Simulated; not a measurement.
**Ti3Sn: unfolded bands**

Wanted: the spectral function A(k,E) of Ti3Sn along the parent's path. Spin–orbit coupling is left out of the bands unless a step names it.

Method: DFT, r2SCAN, plane-wave PAW, default files, scalar-relativistic, in the first sound run; inputs show where later runs differ.

Report form: the programs' logs are mostly left out.

**1. The structure**

Symmetry: P6_3/mmc, No. 194, hexagonal system. Conventional cell: a = 5.912 Å, b = 5.912 Å, c = 4.756 Å, α = 90.00°, β = 90.00°, γ = 120.00°. Nearest to Sn lie 12 Ti at 2.94 to 2.96 Å. Nearest to Ti lie 8 Ti at 2.91 to 3.00 Å and 4 Sn at 2.94 to 2.96 Å. Farther neighbours are not listed.

As a file:

```cif
data_structure
_symmetry_space_group_name_H-M 'P 1'
_symmetry_Int_Tables_number 1
_cell_length_a 5.9122
_cell_length_b 5.9122
_cell_length_c 4.7562
_cell_angle_alpha 90.000
_cell_angle_beta 90.000
_cell_angle_gamma 120.000
_cell_volume 143.98
loop_
_atom_site_label
_atom_site_type_symbol
_atom_site_fract_x
_atom_site_fract_y
_atom_site_fract_z
_atom_site_occupancy
Sn1 Sn 0.33333 0.66667 0.25000 1
Sn2 Sn 0.66667 0.33333 0.75000 1
Ti3 Ti 0.83575 0.16425 0.25000 1
Ti4 Ti 0.32850 0.16425 0.25000 1
Ti5 Ti 0.83575 0.67150 0.25000 1
Ti6 Ti 0.16425 0.83575 0.75000 1
Ti7 Ti 0.67150 0.83575 0.75000 1
Ti8 Ti 0.16425 0.32850 0.75000 1
```

**2. Unfolding onto the small cell**

The supercell folds the bands of 4 small cells together. Projecting each state on the small cell's wave vectors undoes that and gives the initial-state part of what angle-resolved photoemission maps, without matrix elements.

Contents of input.yaml:

```yaml
crystal:
  lattice:
    - [5.912182085, 0.0, 0.0]
    - [-2.9560910425, 5.1200998774, 0.0]
    - [0.0, 0.0, 4.756222]
  atoms:
    - { symbol: Sn, position: [0.3333333333, 0.6666666667, 0.25] }
    - { symbol: Sn, position: [0.6666666667, 0.3333333333, 0.75] }
    - { symbol: Ti, position: [0.835748995, 0.164251005, 0.25] }
    - { symbol: Ti, position: [0.32850201, 0.164251005, 0.25] }
    - { symbol: Ti, position: [0.835748995, 0.67149799, 0.25] }
    - { symbol: Ti, position: [0.164251005, 0.835748995, 0.75] }
    - { symbol: Ti, position: [0.67149799, 0.835748995, 0.75] }
    - { symbol: Ti, position: [0.164251005, 0.32850201, 0.75] }
kpoints:
  mp_grid: { grid: [6, 6, 8] }
  band_path:
    path:
      - [[0.0, 0.0, 0.0], [0.5, 0.0, 0.0], [0.333333, 0.333333, 0.0], [0.0, 0.0, 0.0], [0.0, 0.0, 0.5], [0.5, 0.0, 0.5], [0.333333, 0.333333, 0.5], [0.0, 0.0, 0.5]]
      - [[0.5, 0.0, 0.5], [0.5, 0.0, 0.0]]
      - [[0.333333, 0.333333, 0.5], [0.333333, 0.333333, 0.0]]
    npoints: 5
scf:
  occupations: { method: fermi_dirac, width: 0.05 }
  n_extra_bands: 11
hamiltonian:
  xc: r2scan
  pseudopotentials: { kind: paw }
output:
  forces: true
  stress: true
  dos:
    projected: true
    de: 0.05
    e_range: [-30, 12]
    nscf_kmesh: { grid: [12, 12, 10] }
  fatbands: true
  eigenstates:
    kpoints:
      - [0.0, 0.0, 0.0]
      - [0.08333333, 0.0, 0.0]
      - [0.16666667, 0.0, 0.0]
      - [0.25, 0.0, 0.0]
      - [0.33333333, 0.0, 0.0]
      - [0.41666667, 0.0, 0.0]
      # [... 46 more points ...]
      - [-0.27777833, -0.444445, 0.5]
      - [-0.333334, -0.333334, 0.5]
    e_range: [-9.0, 4.0]
    unfold: { supercell_matrix: [[2, 0, 0], [0, 2, 0], [0, 0, 1]] }
```

On the command line:

```console
$ dft run input.yaml --threads 4 --pin off --max-ram 10240MiB --backend cpu --events-out ev --progress --plain --runs-dir out
```

Elapsed: 39 s, on 4 threads of Arm Neoverse V2, shared host; peak memory 1.2 GiB; 2.5 min of CPU time.

This step gave:

| Property | Result |
| --- | --- |
| free energy | -27106.1638 eV |
| energy at zero smearing | -27106.1291 eV |
| smearing term TS | 0.06929 eV |
| Fermi energy | 14.09 eV |
| symmetry operations | 24 |
| pressure | -1.116 GPa |
| zero of energy | Fermi level |
| share of occupied states in no projected shell | 0.0148 of the occupied states in the window |
| DOS at the Fermi level | 8.489 states/eV/cell |

A(k,E), total over k along the path and E. Zero: Fermi level.

Ten even steps from '0' (0.02 eV⁻¹) to '9' (2.22 eV⁻¹), each cell a mean:
```
344542122333233443698778765556
124432224445555311111122211123
345667777767775443311133211124
123343222223454211354665455552
222333222223553222368888755544
545654554445545445533334574467
455346654432224554322101148632
331124234443211232110111232479
211122234335421122110011125467
112322454333343211100112344631
222222433331111222200000111120
000002321320011000221000001011
000012012021000000023200132100
001120000002000000000122420000
000100000001100000000014200000
000000000000110000000000000000
000000000000000000000000000000
000000000000000000000000000000
000000000000000000000000000000
000000000000000000000000000000
000011000000000000110122000000
000100000000120000014642110100
```
Columns: k along the path (Å⁻¹) from 0 to 5.95 (not evenly spaced); rows upwards: E (eV) from -8.70 to 1.65.

Electronic bands along the path, in eV, zero at the Fermi level; # counts the bands kept:

| point | #13 | #14 | #15 | #16 | #17 | #18 | #19 | #20 |
| --- | --- | --- | --- | --- | --- | --- | --- | --- |
| Γ | -1.15 | -1.01 | -1.01 | -0.66 | 0.46 | 0.46 | 0.47 | 0.52 |
| 0.60 of the way | -1.02 | -0.89 | -0.71 | 0.01 | 0.41 | 0.42 | 0.45 | 0.62 |
| M | -0.79 | -0.65 | -0.64 | 0.37 | 0.39 | 0.39 | 0.40 | 0.68 |
| 0.40 of the way | -0.80 | -0.55 | -0.55 | 0.32 | 0.36 | 0.39 | 0.45 | 0.68 |
| K | -0.77 | -0.27 | -0.27 | 0.02 | 0.39 | 0.39 | 0.60 | 0.60 |
| 0.40 of the way | -0.86 | -0.85 | -0.73 | 0.14 | 0.39 | 0.41 | 0.48 | 0.63 |
| Γ | -1.15 | -1.01 | -1.01 | -0.66 | 0.46 | 0.46 | 0.47 | 0.52 |
| 0.60 of the way | -1.16 | -0.71 | -0.65 | -0.49 | 0.15 | 0.15 | 0.19 | 0.19 |
| A | -1.21 | -1.21 | -0.46 | -0.46 | -0.16 | -0.16 | -0.16 | -0.16 |
| 0.40 of the way | -0.85 | -0.85 | -0.42 | -0.42 | -0.14 | -0.14 | 0.03 | 0.03 |
| L | -0.57 | -0.57 | -0.32 | -0.32 | -0.01 | -0.01 | 0.36 | 0.36 |
| 0.60 of the way | -0.63 | -0.63 | -0.37 | -0.37 | 0.29 | 0.29 | 0.34 | 0.34 |
| H | -0.64 | -0.64 | -0.36 | -0.36 | 0.33 | 0.33 | 0.56 | 0.56 |
| 0.40 of the way | -0.64 | -0.64 | -0.43 | -0.43 | 0.06 | 0.06 | 0.24 | 0.24 |
| A | -1.21 | -1.21 | -0.46 | -0.46 | -0.16 | -0.16 | -0.16 | -0.16 |
| jump to L | -0.57 | -0.57 | -0.32 | -0.32 | -0.01 | -0.01 | 0.36 | 0.36 |
| 0.60 of the way | -0.78 | -0.58 | -0.49 | 0.03 | 0.32 | 0.36 | 0.66 | 0.75 |
| M | -0.79 | -0.65 | -0.64 | 0.37 | 0.39 | 0.39 | 0.40 | 0.68 |
| jump to H | -0.64 | -0.64 | -0.36 | -0.36 | 0.33 | 0.33 | 0.56 | 0.56 |
| 0.40 of the way | -0.46 | -0.46 | -0.29 | -0.02 | -0.02 | 0.18 | 0.66 | 0.69 |
| K | -0.77 | -0.27 | -0.27 | 0.02 | 0.39 | 0.39 | 0.60 | 0.60 |

Of the projections kept (Sn s, Sn p, Ti s, Ti d, not projected), the largest for each band there; the rest of the weight can lie on other orbitals:

| point | #13 | #14 | #15 | #16 | #17 | #18 | #19 | #20 |
| --- | --- | --- | --- | --- | --- | --- | --- | --- |
| Γ | Ti d 0.51 | Ti d 0.95 | Ti d 0.95 | Ti d 0.64 | Ti d 0.84 | Ti d 0.84 | Ti d 1.00 | Ti d 0.95 |
| M | Ti d 0.91 | Ti d 0.90 | Ti d 0.87 | Ti d 0.96 | Ti d 0.92 | Ti d 0.98 | Ti d 0.86 | Ti d 0.94 |
| K | Ti d 0.93 | Ti d 0.89 | Ti d 0.89 | Ti d 0.91 | Ti d 0.97 | Ti d 0.97 | Ti d 0.93 | Ti d 0.93 |
| Γ | Ti d 0.51 | Ti d 0.95 | Ti d 0.95 | Ti d 0.64 | Ti d 0.84 | Ti d 0.84 | Ti d 1.00 | Ti d 0.95 |
| A | Ti d 0.46 | Ti d 0.46 | Ti d 0.91 | Ti d 0.91 | Ti d 0.89 | Ti d 0.89 | Ti d 0.89 | Ti d 0.89 |
| L | Ti d 0.91 | Ti d 0.91 | Ti d 0.93 | Ti d 0.93 | Ti d 0.91 | Ti d 0.91 | Ti d 0.95 | Ti d 0.95 |

Peaks of A(k,E) at the labelled points: for each region the eleven nearest the zero at most, each over 6 % of that point's highest, and the highest may be left out; weight and spread sum the levels within three half widths or 0.3 eV, so near peaks share levels. Peaks of the spectral function:

| point | weight on | E (eV) | A (1/eV) | weight near the peak | rms spread of levels (eV) |
| --- | --- | --- | --- | --- | --- |
| Γ | total | -7.74 | 0.407 | 0.251 | 0 |
| Γ | total | -3.26 | 0.757 | 0.542 | 0.158 |
| Γ | total | -2.08 | 1.134 | 0.712 | 0.194 |
| Γ | total | -1.12 | 1.615 | 1.472 | 0.236 |
| Γ | total | 0.46 | 1.102 | 0.618 | 0.01 |
| M | total | -7.74 | 0.406 | 0.25 | 0 |
| M | total | -3.44 | 1.397 | 1.486 | 0.249 |
| M | total | -2.94 | 1.424 | 1.785 | 0.314 |
| M | total | -2.08 | 0.517 | 0.429 | 0.254 |
| M | total | -1.32 | 1.794 | 1.604 | 0.169 |
| M | total | 0.48 | 2.348 | 1.461 | 0.031 |
| K | total | -5.66 | 0.201 | 0.108 | 0 |
| K | total | -3.54 | 1.737 | 1.043 | 0 |
| K | total | -2.7 | 0.864 | 0.414 | 0.023 |
| K | total | -1.98 | 1.366 | 1.194 | 0.256 |
| K | total | -1.46 | 1.087 | 1.588 | 0.429 |
| K | total | -0.88 | 1.186 | 1.17 | 0.3 |
| K | total | -0.28 | 0.577 | 0.523 | 0.308 |
| K | total | 0.6 | 2.052 | 1.625 | 0.24 |
| A | total | -4.16 | 0.963 | 0.591 | 0 |
| A | total | -2.54 | 0.309 | 0.15 | 0 |
| A | total | -1.36 | 0.842 | 0.459 | 0.056 |
| A | total | -0.44 | 2.313 | 1.962 | 0.15 |
| A | total | 1.64 | 3.357 | 2.086 | 0 |
| L | total | -4.16 | 0.801 | 0.47 | 0 |
| L | total | -2.54 | 2.153 | 1.283 | 0 |
| L | total | -1.34 | 2.704 | 1.847 | 0.08 |
| L | total | -0.18 | 1.956 | 1.346 | 0.124 |
| H | total | -8.2 | 0.359 | 0.221 | 0 |
| H | total | -3.94 | 0.498 | 0.275 | 0 |
| H | total | -2.04 | 3.908 | 2.409 | 0.004 |
| H | total | -0.78 | 2.329 | 1.475 | 0.11 |
| H | total | 0.6 | 1.409 | 0.95 | 0.117 |
| H | total | 1.62 | 2.184 | 1.328 | 0.012 |

The DOS has structure finer than the step of the table below, so its rows give means over 1 eV, whole bins alone (the curve runs from -23.2 to 1.38 eV). Peaks (eV: height): total -21.7: 200; Ti 3d -2.0: 10.1, -0.7: 16.4, 0.4: 16.7, 1.1: 7.60; Sn 5p -4.3: 2.22, -3.0: 3.36, -2.3: 3.12, -2.0: 2.63; Ti 4s -5.0: 1.68, -4.3: 1.24, -3.0: 1.17, -2.0: 2.73; Sn 5s -8.2: 4.12.

* holds the states left over by the projection beside any projected weight of its own. The DOS by E, zero at the Fermi level; means over each step; values in states/eV/cell:

| E (eV) | total | Ti 3d | Sn 5p | Ti 4s | Sn 5s | Ti 4p* | Sn 4d |
| --- | --- | --- | --- | --- | --- | --- | --- |
| -22 | 20.0 | 0.0329 | 0.00111 | 0.0202 | 1.1e-4 | 0.00501 | 19.9 |
| -21 | 0 | 0 | 0 | 0 | 0 | 0 | 0 |
| -20 | 0 | 0 | 0 | 0 | 0 | 0 | 0 |
| -19 | 0 | 0 | 0 | 0 | 0 | 0 | 0 |
| -18 | 0 | 0 | 0 | 0 | 0 | 0 | 0 |
| -17 | 0 | 0 | 0 | 0 | 0 | 0 | 0 |
| -16 | 0 | 0 | 0 | 0 | 0 | 0 | 0 |
| -15 | 0 | 0 | 0 | 0 | 0 | 0 | 0 |
| -14 | 0 | 0 | 0 | 0 | 0 | 0 | 0 |
| -13 | 0 | 0 | 0 | 0 | 0 | 0 | 0 |
| -12 | 0 | 0 | 0 | 0 | 0 | 0 | 0 |
| -11 | 0 | 0 | 0 | 0 | 0 | 0 | 0 |
| -10 | 0.319 | 0.00713 | 0.00404 | 0.173 | 0.133 | 0.00255 | 0 |
| -9 | 1.52 | 0.0884 | 0.0402 | 0.564 | 0.801 | 0.0240 | 3.7e-4 |
| -8 | 2.16 | 0.337 | 0.0533 | 0.274 | 1.46 | 0.0375 | 5.3e-4 |
| -7 | 0 | 0 | 0 | 0 | 0 | 0 | 0 |
| -6 | 0.0276 | 0.00205 | 0.00950 | 0.0153 | 3.0e-4 | 4.6e-4 | 0 |
| -5 | 2.07 | 0.297 | 0.848 | 0.798 | 0.0795 | 0.0419 | 0.00114 |
| -4 | 2.96 | 0.741 | 1.34 | 0.692 | 0.117 | 0.0650 | 0.00221 |
| -3 | 4.15 | 1.62 | 1.81 | 0.549 | 0.0650 | 0.104 | 0.00425 |
| -2 | 6.70 | 4.09 | 1.63 | 0.741 | 0.0168 | 0.221 | 0.00645 |
| -1 | 8.88 | 7.67 | 0.370 | 0.378 | 0.0313 | 0.419 | 0.0124 |
| 0 | 9.47 | 8.61 | 0.400 | 0.125 | 0.0188 | 0.314 | 0.00536 |

Sums over each group's atoms; a table of it gives point samples, which can step over narrow peaks. Table of DOS of the group by E, zero at the Fermi level; values in states/eV:

| E (eV) | Ti3: Ti 3d | Sn1: Sn 5p | Ti3: Ti 4s | Sn1: Sn 5s | Sn1: Sn 4d |
| --- | --- | --- | --- | --- | --- |
| -11 | 0 | 0 | 0 | 0 | 0 |
| -10 | 0.00432 | 0.00125 | 0.145 | 0.0979 | 0 |
| -9 | 0.0848 | 0.0494 | 0.680 | 0.894 | 4.5e-4 |
| -8 | 0.463 | 0.0583 | 0.176 | 1.59 | 4.6e-4 |
| -7 | 0 | 0 | 0 | 0 | 0 |
| -6 | 0 | 0 | 0 | 0 | 0 |
| -5 | 0.490 | 1.48 | 1.48 | 0.135 | 0.00180 |
| -4 | 0.699 | 1.23 | 0.630 | 0.108 | 0.00218 |
| -3 | 2.27 | 2.90 | 0.913 | 0.0976 | 0.00663 |
| -2 | 7.18 | 2.01 | 1.73 | 0.0368 | 0.00928 |
| -1 | 6.25 | 0.350 | 0.401 | 0.0143 | 0.0142 |
| 0 | 7.82 | 0.382 | 0.101 | 0.0103 | 0.00570 |
| 1 | 6.42 | 0.181 | 0.188 | 0.0196 | 0.00406 |

Simulated valence spectra by photon energy, shown to 13 eV, since a deeper line would dwarf them at some energies; the 100 % can be that line's tail at the edge; this run's widths, added to any smearing of the DOS itself: Gaussian 0.35 eV, Lorentzian 0.05 eV. Table of intensity by binding energy, zero at the Fermi level; values in % of the maximum within 13 eV:

| binding energy (eV) | 21.2 eV | 40.8 eV | 1486.7 eV | 5950 eV | 8047.8 eV |
| --- | --- | --- | --- | --- | --- |
| -1.0 | 0.348 | 0.335 | 0.329 | 0.111 | 0.0921 |
| -0.5 | 0.959 | 0.939 | 0.705 | 0.209 | 0.172 |
| 0.0 | 22.3 | 22.0 | 13.1 | 3.16 | 2.54 |
| 0.5 | 75.4 | 75.3 | 43.8 | 10.4 | 8.55 |
| 1.0 | 62.3 | 61.9 | 40.2 | 10.6 | 8.74 |
| 1.5 | 23.1 | 22.1 | 19.9 | 7.23 | 5.99 |
| 2.0 | 50.7 | 44.0 | 65.5 | 31.5 | 26.4 |
| 2.5 | 38.9 | 28.6 | 65.5 | 34.9 | 28.9 |
| 3.0 | 25.7 | 16.1 | 60.1 | 35.3 | 29.8 |
| 3.5 | 13.0 | 7.70 | 35.3 | 21.9 | 18.9 |
| 4.0 | 13.3 | 7.33 | 41.6 | 26.4 | 22.9 |
| 4.5 | 12.1 | 6.12 | 43.8 | 28.3 | 24.6 |
| 5.0 | 9.57 | 4.34 | 41.6 | 27.1 | 23.6 |
| 5.5 | 1.23 | 0.566 | 6.01 | 3.86 | 3.35 |
| 6.0 | 0.171 | 0.112 | 0.744 | 0.464 | 0.415 |
| 6.5 | 0.109 | 0.0814 | 0.585 | 0.392 | 0.364 |
| 7.0 | 0.0950 | 0.0801 | 0.746 | 0.577 | 0.556 |
| 7.5 | 0.260 | 0.269 | 3.09 | 2.95 | 2.94 |
| 8.0 | 3.99 | 4.38 | 65.3 | 65.5 | 65.6 |
| 8.5 | 2.95 | 3.18 | 65.4 | 64.5 | 64.3 |
| 9.0 | 1.39 | 1.41 | 40.5 | 38.4 | 37.9 |
| 9.5 | 0.670 | 0.668 | 22.0 | 20.3 | 19.9 |
| 10.0 | 0.189 | 0.195 | 6.38 | 5.69 | 5.55 |
| 10.5 | 0.0332 | 0.0343 | 0.625 | 0.414 | 0.393 |
| 11.0 | 0.0243 | 0.0262 | 0.435 | 0.223 | 0.204 |
| 11.5 | - | 0.0228 | 0.389 | 0.162 | 0.143 |
| 12.0 | - | 0.0208 | 0.380 | 0.133 | 0.112 |
| 12.5 | - | 0.0196 | 0.388 | 0.118 | 0.0952 |

Maxima picked by a test of local sharpness, so broad peaks and shoulders can be missing; peaks within 0.45 eV of a curve's cut are left out. Valence peaks, by row:

| photon energy (eV) | binding energy (eV) | height (% of the maximum within 13 eV) | main shell | its share (%) |
| --- | --- | --- | --- | --- |
| 21.2 | 8.2 | 5.166 | Ti 3d | 84.36 |
| 21.2 | 4.85 | 10.67 | Sn 5p | 59.06 |
| 21.2 | 4.25 | 15.93 | Sn 5p | 52.1 |
| 21.2 | 2.95 | 26.08 | Ti 3d | 56.03 |
| 21.2 | 2.1 | 52.85 | Ti 3d | 79.31 |
| 21.2 | 0.7 | 100 | Ti 3d | 96.88 |
| 40.8 | 21.75 | 171.3 | Sn 4d | 99.61 |
| 40.8 | 8.2 | 5.704 | Ti 3d | 78.41 |
| 40.8 | 4.25 | 8.484 | Ti 3d | 84.57 |
| 40.8 | 2.05 | 45.23 | Ti 3d | 96.74 |
| 40.8 | 0.7 | 100 | Ti 3d | 99.42 |
| 1487 | 21.75 | 7729 | Sn 4d | 99.99 |
| 1487 | 8.25 | 100 | Sn 5s | 89.15 |
| 1487 | 4.9 | 45.28 | Sn 5p | 53.37 |
| 1487 | 4.25 | 52.56 | Sn 5p | 60.39 |
| 1487 | 3 | 61.03 | Sn 5p | 69.71 |
| 1487 | 2.3 | 73.85 | Sn 5p | 67 |
| 1487 | 0.75 | 59.94 | Ti 3d | 61.78 |
| 5950 | 21.75 | 1267 | Sn 4d | 99.96 |
| 5950 | 8.25 | 100 | Sn 5s | 94.21 |
| 5950 | 4.9 | 29.47 | Sn 5p | 51.49 |
| 5950 | 4.25 | 33.62 | Sn 5p | 59.28 |
| 5950 | 3 | 35.85 | Sn 5p | 74.53 |
| 5950 | 2.35 | 38.22 | Sn 5p | 82.61 |
| 5950 | 0.75 | 14.74 | Sn 5p | 42.68 |
| 8048 | 21.75 | 757.5 | Sn 4d | 99.95 |
| 8048 | 8.25 | 100 | Sn 5s | 95 |
| 8048 | 4.9 | 25.61 | Sn 5p | 48.77 |
| 8048 | 4.25 | 29.12 | Sn 5p | 56.34 |
| 8048 | 3 | 30.27 | Sn 5p | 72.64 |
| 8048 | 2.35 | 31.69 | Sn 5p | 82.02 |
| 8048 | 0.75 | 12.18 | Sn 5p | 42.49 |

Shapes are the site's partial DOS without matrix elements, which overweights lines from ligand s bands. Intensity, Ti L-alpha against emission energy less the core level's binding energy, zero at the Fermi level; read off at these points:

| emission energy less the core level's binding energy (eV) | intensity, Ti L-alpha (% of the unpolarised maximum) |
| --- | --- |
| -23.00 | 0.0244 |
| -22.50 | 0.0479 |
| -22.00 | 0.314 |
| -21.50 | 0.333 |
| -21.00 | 0.0525 |
| -20.50 | 0.0292 |
| -20.00 | 0.0256 |
| -19.50 | 0.0250 |
| -19.00 | 0.0255 |
| -18.50 | 0.0265 |
| -18.00 | 0.0278 |
| -17.50 | 0.0294 |
| -17.00 | 0.0313 |
| -16.50 | 0.0334 |
| -16.00 | 0.0359 |
| -15.50 | 0.0386 |
| -15.00 | 0.0418 |
| -14.50 | 0.0455 |
| -14.00 | 0.0497 |
| -13.50 | 0.0546 |
| -13.00 | 0.0605 |
| -12.50 | 0.0677 |
| -12.00 | 0.0766 |
| -11.50 | 0.0883 |
| -11.00 | 0.105 |
| -10.50 | 0.135 |
| -10.00 | 0.237 |
| -9.50 | 0.536 |
| -9.00 | 1.22 |
| -8.50 | 3.15 |
| -8.00 | 3.91 |
| -7.50 | 0.988 |
| -7.00 | 0.410 |
| -6.50 | 0.417 |
| -6.00 | 0.568 |
| -5.50 | 1.35 |
| -5.00 | 4.21 |
| -4.50 | 7.16 |
| -4.00 | 8.97 |
| -3.50 | 11.1 |
| -3.00 | 19.6 |
| -2.50 | 35.3 |
| -2.00 | 47.6 |
| -1.50 | 37.6 |
| -1.00 | 77.6 |
| -0.72 | 99.7 |
| -0.50 | 86.8 |
| 0.00 | 32.1 |
| 0.50 | 5.86 |
| 1.00 | 2.01 |

Recipe: projected DOS times atomic cross section and asymmetry factor (linear light, 0° from the polarisation), occupied states only, Fermi edge at 300 K, a Lorentzian width of 0.05 eV growing by 0 eV per eV of binding energy, and a resolution of 0.35 eV. Curves are cut 10 eV under the photon energy, above any shell that the free atom's threshold puts out of reach, or at the lower edge of the window: 11.2 eV at 21.2 eV, 23.2 eV at 40.8 eV, 23.2 eV at 1486.7 eV, 23.2 eV at 5950 eV and 23.2 eV at 8047.8 eV. A star in tables and legends marks shells that hold the states left over by the projection (1.5 % of the filled ones), a stand-in for orbitals that the files don't project on. Matrix elements of the solid and inelastic losses aren't modelled, nor non-dipole terms, which matter above 3 keV.

How the area divides among the shells (%):

| shell | 21.2 eV | 40.8 eV | 1486.7 eV | 5950 eV | 8047.8 eV |
| --- | --- | --- | --- | --- | --- |
| Sn 5s | 0.0 | 0.5 | 2.7 | 13.5 | 19.8 |
| Sn 5p | 18.0 | 1.3 | 3.4 | 10.1 | 12.1 |
| Sn 4d | 0.0 | 32.3 | 90.8 | 71.2 | 61.8 |
| Ti 4s | 1.6 | 0.9 | 1.6 | 4.8 | 6.2 |
| Ti 3d | 80.3 | 65.0 | 1.5 | 0.3 | 0.2 |

Cross sections used, in Mb an electron:

| shell | 21.2 eV | 40.8 eV | 1486.7 eV | 5950 eV | 8047.8 eV |
| --- | --- | --- | --- | --- | --- |
| Sn 5s | 0.0091 | 0.048 | 6.1e-4 | 4.4e-5 | 2.4e-5 |
| Sn 5p | 0.64 | 0.081 | 3.7e-4 | 1.7e-5 | 7.9e-6 |
| Sn 4d | - | 1.2 | 0.0037 | 5.0e-5 | 1.7e-5 |
| Ti 4s | 0.081 | 0.061 | 2.3e-4 | 1.0e-5 | 4.7e-6 |
| Ti 3d | 2.5 | 2.0 | 9.2e-5 | 3.0e-7 | 7.8e-8 |

States with weight above 0.08 nearest the zero at Γ of the zone, within the window kept, -9.0 to 1.7 eV (levels that the program groups as degenerate share a row):

| E (eV) | weight, total |
| --- | --- |
| -7.75 | 0.25 |
| -3.26 | 0.37 |
| -2.93 | 0.11 |
| -2.63 | 0.10 |
| -2.08 | 0.61 |
| -1.41 | 0.25 |
| -1.15 | 0.58 |
| -1.01 | 0.34 |
| -0.66 | 0.28 |
| 0.46 | 0.60 |

States with weight above 0.08 nearest the zero at M of the zone, within the window kept, -9.0 to 1.7 eV (levels that the program groups as degenerate share a row):

| E (eV) | weight, total |
| --- | --- |
| -2.63 | 0.30 |
| -2.08 | 0.13 |
| -1.41 | 0.58 |
| -1.28 | 0.33 |
| -1.15 | 0.14 |
| -1.01 | 0.55 |
| -0.66 | 0.24 |
| 0.46 | 0.47 |
| 0.47 | 0.33 |
| 0.52 | 0.66 |

States with weight above 0.08 nearest the zero at K of the zone, within the window kept, -9.0 to 1.7 eV (levels that the program groups as degenerate share a row):

| E (eV) | weight, total |
| --- | --- |
| -1.45 | 0.48 |
| -0.92 | 0.20 |
| -0.92 | 0.20 |
| -0.77 | 0.30 |
| -0.27 | 0.15 |
| 0.39 | 0.20 |
| 0.60 | 0.48 |
| 0.60 | 0.48 |
| 0.63 | 0.14 |
| 1.09 | 0.25 |

States with weight above 0.08 nearest the zero at A of the zone, within the window kept, -9.0 to 1.7 eV (levels that the program groups as degenerate share a row):

| E (eV) | weight, total |
| --- | --- |
| -8.75 | 1.31 |
| -4.15 | 0.59 |
| -2.54 | 0.15 |
| -1.38 | 0.40 |
| -0.46 | 1.15 |
| -0.16 | 0.81 |
| 1.64 | 2.09 |

At the Fermi level the DOS is 8.49 states/eV a cell, and on the broadened curves Ti 3d holds 91 % of the total there.

(Continued in part 2 of 2.)

[Logs are printed without paths, hosts, clocks, repeated set-up lines and the standing remarks that a program may print on its own settings, such as how far it seeks lower states.]

[Hosts, paths, dates, database ids (printed as entryN), source tags and the programs' standing remarks are cut or masked in the printed files.]

[Maps of the electrostatic potential energy from the program leave out the sawtooth potential of an applied field or a dipole correction, so their vacuum need not be flat; work functions include it.]
